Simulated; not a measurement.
# Calculated records

## Ho (P6_3/mmc): lattice thermal conductivity

The structure is hexagonal, space group P6_3/mmc (No. 194). Conventional cell: a = 3.588 Å, b = 3.588 Å, c = 5.567 Å, α = 90.00°, β = 90.00°, γ = 120.00°. Ho has 12 Ho at 3.47 to 3.59 Å nearest.

| Quantity | Value |
| --- | --- |
| method | DFT PBE, scalar-relativistic, plane waves, norm-conserving pseudopotentials, 4f in core |
| program | unnamed code |
| settings of one run | cutoff 680.285 eV, 12×12×8 k-mesh, Methfessel-Paxton occupations, smearing width 0.2 eV, search for lower states off, third order supercell 3×3×2, pair cutoff 3.738 Å, distances inside cutoff 2, atoms in the supercell 36, q-mesh of the transport sums 19×19×11, isotopes natural, 3×3×2 supercell, PAW set nc |
| notes | The files freeze the 4f shell of Ho into the core, so its moment is left out. This is a metal: electrons carry heat too and also scatter phonons, and neither is in this figure, so it is the lattice part alone, without the scattering by electrons that would lower it. The conductivities include the coherence part between close branches; the shares for grains, isotopes, branches and paths are of the relaxation-time populations alone. Cubic couplings among atoms farther apart than the pair cutoff are dropped, and neither the cutoff nor the q-mesh was shown to be converged here. The 4f electrons are frozen in the core as for a trivalent ion, so valence changes and magnetic order are left out. |
| highest frequency | 114.4 cm⁻¹ |
| Debye temperature from the second moment | 149 K |
| κ at 300 K (relaxation time) | 7.865 W/m/K |
| κ at 300 K (full solution) | 9.207 W/m/K |
| mean free path at half of κ | 28.9 nm |
| share of κ above the three lowest branches | 0.327 |

The lattice of Ho conducts 9.21 W/(m K) at 300 K by PBE (mean over directions, full solution). The full solution lies +17 % from the relaxation-time value at 300 K, a sign that momentum-conserving scattering matters.

Wall times in the study that this comes from, which may hold more runs than are used here (PBE, Ho, cutoff 680.3 eV), all on 1 × NVIDIA GB200 (shared by up to 2 runs) with 18 threads of Arm Neoverse V2, shared host:

| run | atoms | k-mesh | q-mesh | supercell | third-order supercell | dense mesh | runs | wall time |
| --- | --- | --- | --- | --- | --- | --- | --- | --- |
| SCF | 2 | 6×6×4 | – | – | – | – | 1 | 0.85 s |
| cell relaxation | 2 | 15×15×8 | – | – | – | – | 2 | 2.3 to 7.3 s each |
| DFPT phonons | 2 | 12×12×8 | 3×3×2 | – | – | – | 1 | 5.8 s |
| finite-displacement phonons and thermal conductivity | 2 in the unit cell | 12×12×8 | – | 3×3×2 | 3×3×2 | 19×19×11 | 1 | 8 min |

[Hosts, paths, dates, database ids (printed as entryN), source tags and the programs' standing remarks are cut or masked in the printed files.]

[A step with changed settings may run another functional than the one named; its input shows which.]
